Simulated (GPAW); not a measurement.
# AlAs: what the settings do to the optical spectrum, part 2 of 2

Settings are changed, step by step, from a base run on AlAs.

GPAW 26.7.0; DFT, PBE, plane-wave PAW (GPAW data sets), scalar-relativistic, RPA, optical limit.

So far, electronic dielectric constant ε∞, mean over x, y and z (by symmetry where fewer were run): step 3 (dielectric function, RPA) 8.55.

## Step 7: ALDA kernel with scissors of 0.5 eV

Level of this step: DFT, PBE, plane-wave PAW (GPAW data sets), scalar-relativistic, linear-response TDDFT with the ALDA kernel, optical limit (GPAW).

The input, df.py:

```python
from gpaw.response.df import DielectricFunction

df = DielectricFunction('full.gpw', frequencies={'type': 'nonlinear', 'domega0': 0.03, 'omega2': 8},
                        ecut=70,
                        eta=0.12,
                        nbands=31,
                        eshift=0.5,
                        txt='df.txt')
for direction in ['x']:
    df.get_dielectric_function(xc='ALDA', direction=direction, filename=f'df_{direction}.csv')
```

On the command line:

```bash
$ OMP_NUM_THREADS=1 python df.py
```

Numbers of over 12 decimals in the logs are rounded to 6 here.

Output:

```text
Using integrator: PointIntegrator
NonLinearFrequencyDescriptor(from 0.000 to 51.018 eV, 468 points)
Nonperiodic BCs:  [False False False]
Using integrator: PointIntegrator
NonLinearFrequencyDescriptor(from 0.000 to 51.018 eV, 468 points)
Nonperiodic BCs:  [False False False]

Calculating chi0 body with:
    Ground state adapter containing:
    Number of spins: 1
    Number of kpoints: 2197
    Number of irreducible kpoints: 84
    Number of completely occupied states: 4
    Number of partially occupied states: 4

    Linear response parametrization:
    q_c: [0.0, 0.0, 0.0]
[...]
Calculating chi0 optical extensions with:
    Ground state adapter containing:
    Number of spins: 1
    Number of kpoints: 2197
    Number of irreducible kpoints: 84
    Number of completely occupied states: 4
    Number of partially occupied states: 4

    Linear response parametrization:
    Number of frequency points: 468
    Planewave cutoff: 70.0
    Number of bands: 31
    Number of planewaves: 59
    Broadening (eta): 0.12
Integrating chi0 head and wings.

Symmetries of q_c:
    Direct symmetries (Uq -> q): 24
    Indirect symmetries (TUq -> q): 24
In total 48 allowed symmetries.

84 groups of equivalent kpoints. 96.176604% reduction.

Integral kind: spectral function wings
```

The job ended after 14 s (1 thread of Arm Neoverse V1, shared host; peak memory 0.64 GiB).

Read-outs, printed or worked out from the files:

* electronic dielectric constant ε∞, mean over x, y and z (by symmetry where fewer were run): 8.322
* main peak of Im epsilon, first axis: 4.671 eV

The runs together. Im ε against photon energy; read off at these points:

```
photon energy (eV)  base run  ALDA kernel with scissors of 0.5 eV
              0.00         0                                    0
              0.50    0.0505                               0.0388
              1.00     0.114                               0.0846
              1.50     0.220                                0.149
              2.00     0.725                                0.263
              2.50      1.62                                0.816
              3.00      6.83                                 1.85
              3.50      9.31                                 7.95
              4.00      16.7                                 11.0
              4.20      25.7                                 13.3
              4.50      15.0                                 20.4
              4.65      16.8                                 28.3
              4.75      18.6                                 26.0
              5.00      12.5                                 16.2
              5.50      10.3                                 12.2
              6.00      6.68                                 10.5
              6.50      5.93                                 6.88
              7.00      4.34                                 5.64
              7.50      3.30                                 4.29
              8.00      2.94                                 3.22
              8.50      2.23                                 2.98
              9.00      2.23                                 2.17
              9.50      1.77                                 2.13
             10.00      1.47                                 1.69
             10.50      1.21                                 1.40
             11.00     0.966                                 1.12
             11.50     0.664                                0.872
             12.00     0.720                                0.598
             12.50     0.534                                0.643
             13.00     0.412                                0.510
             13.50     0.381                                0.383
```

ε∞ goes from 8.55 to 8.32 and the main peak goes from 4.20 to 4.67 eV, at about the same cost with the bands' step included (this step alone took 14 s, against 9.9 s). Kernel and scissors change together here, so their effects are mixed.

## Step 8: ALDA kernel with scissors of 1 eV

df.py, as its differences from that of step 7:

```diff
@@ -6,3 +6,3 @@
                         nbands=31,
-                        eshift=0.5,
+                        eshift=1,
                         txt='df.txt')
```

On the command line:

```bash
$ OMP_NUM_THREADS=1 python df.py
```

Output:

```text
Using integrator: PointIntegrator
NonLinearFrequencyDescriptor(from 0.000 to 51.018 eV, 468 points)
Nonperiodic BCs:  [False False False]
Using integrator: PointIntegrator
NonLinearFrequencyDescriptor(from 0.000 to 51.018 eV, 468 points)
Nonperiodic BCs:  [False False False]

Calculating chi0 body with:
    Ground state adapter containing:
    Number of spins: 1
    Number of kpoints: 2197
    Number of irreducible kpoints: 84
    Number of completely occupied states: 4
    Number of partially occupied states: 4

    Linear response parametrization:
    q_c: [0.0, 0.0, 0.0]
[...]
Calculating chi0 optical extensions with:
    Ground state adapter containing:
    Number of spins: 1
    Number of kpoints: 2197
    Number of irreducible kpoints: 84
    Number of completely occupied states: 4
    Number of partially occupied states: 4

    Linear response parametrization:
    Number of frequency points: 468
    Planewave cutoff: 70.0
    Number of bands: 31
    Number of planewaves: 59
    Broadening (eta): 0.12
Integrating chi0 head and wings.

Symmetries of q_c:
    Direct symmetries (Uq -> q): 24
    Indirect symmetries (TUq -> q): 24
In total 48 allowed symmetries.

84 groups of equivalent kpoints. 96.176604% reduction.

Integral kind: spectral function wings
```

The job ended after 14 s (1 thread; peak memory 0.64 GiB).

Numbers from this step:

```
electronic dielectric constant ε∞, mean over x, y and z (by symmetry where fewer were run) : 7.674
main peak of Im epsilon, first axis                                                        : 5.172 eV
```

The runs together. Im ε against photon energy; read off at these points:

```csv
photon energy (eV),base run,ALDA kernel with scissors of 1 eV
0.00,0,0
0.50,0.0505,0.0281
1.00,0.114,0.0600
1.50,0.220,0.101
2.00,0.725,0.162
2.50,1.62,0.273
3.00,6.83,0.825
3.50,9.31,1.86
4.00,16.7,7.90
4.20,25.7,7.07
4.50,15.0,11.0
4.75,18.6,13.8
5.00,12.5,20.4
5.17,10.1,28.6
5.50,10.3,16.3
6.00,6.68,12.3
6.50,5.93,10.6
7.00,4.34,6.91
7.50,3.30,5.66
8.00,2.94,4.27
8.50,2.23,3.24
9.00,2.23,3.00
9.50,1.77,2.19
10.00,1.47,2.13
10.50,1.21,1.71
11.00,0.966,1.41
11.50,0.664,1.13
12.00,0.720,0.884
12.50,0.534,0.603
13.00,0.412,0.649
13.50,0.381,0.514
```

ε∞ goes from 8.55 to 7.67 and the main peak goes from 4.20 to 5.17 eV, at about the same cost with the bands' step included (this step alone took 14 s, against 9.9 s). Kernel and scissors change together here, so their effects are mixed.

## Step 9: Runs side by side

Times include the step that made the bands; memory is that of the last step alone.

Times are for 1 thread of Arm Neoverse V1, shared host. The series side by side:

```csv
no.,run,"electronic dielectric constant ε∞, mean over x, y and z (by symmetry where fewer were run)","main peak of Im epsilon, first axis (eV)",time,memory (GiB)
1,"dielectric function, RPA",8.547,4.197,2 min,0.28
2,scissors of 2 eV,6.351,6.199,2 min,0.28
3,scissors of 3 eV,5.690,7.199,2 min,0.28
4,ALDA kernel,9.129,4.171,2.1 min,0.64
5,ALDA kernel with scissors of 0.5 eV,8.322,4.671,2.1 min,0.64
6,ALDA kernel with scissors of 1 eV,7.674,5.172,2.1 min,0.64
```

## Step 10: What came out

```yaml
electronic_dielectric_constant_eps_infinity_mean_over_x_y_and_z_by_symmetry_where_fewer_were_run_rpa: 8.55
main_peak_of_im_epsilon_first_axis: 4.20 eV
```

In words: ε∞ moves most in “scissors of 3 eV” (-33 %), “scissors of 2 eV” (-26 %) and “ALDA kernel with scissors of 1 eV” (-10 %). On the mesh the gap is 1.46 eV and the least direct gap 2.06 eV, so on this mesh the band edges lie at different points. Across the runs of step 9 the electronic dielectric constant ε∞, mean over x, y and z (by symmetry where fewer were run) runs from 5.69 (scissors of 3 eV) to 9.13 (ALDA kernel). In the base spectrum excitons and phonon-assisted transitions are missing; PBE gaps are as a rule too small, which pulls the onset down and ε∞ up. The sum runs over mesh points, so small or evenly spaced maxima can still be ripples of the mesh.

[Machine, clock and banner lines and Python warnings are left out of the logs.]

[Logs are printed without paths, hosts, clocks, repeated set-up lines and the standing remarks that a program may print on its own settings, such as how far it seeks lower states.]

[Hosts, paths, dates, database ids (printed as entryN), source tags and the programs' standing remarks are cut or masked in the printed files.]
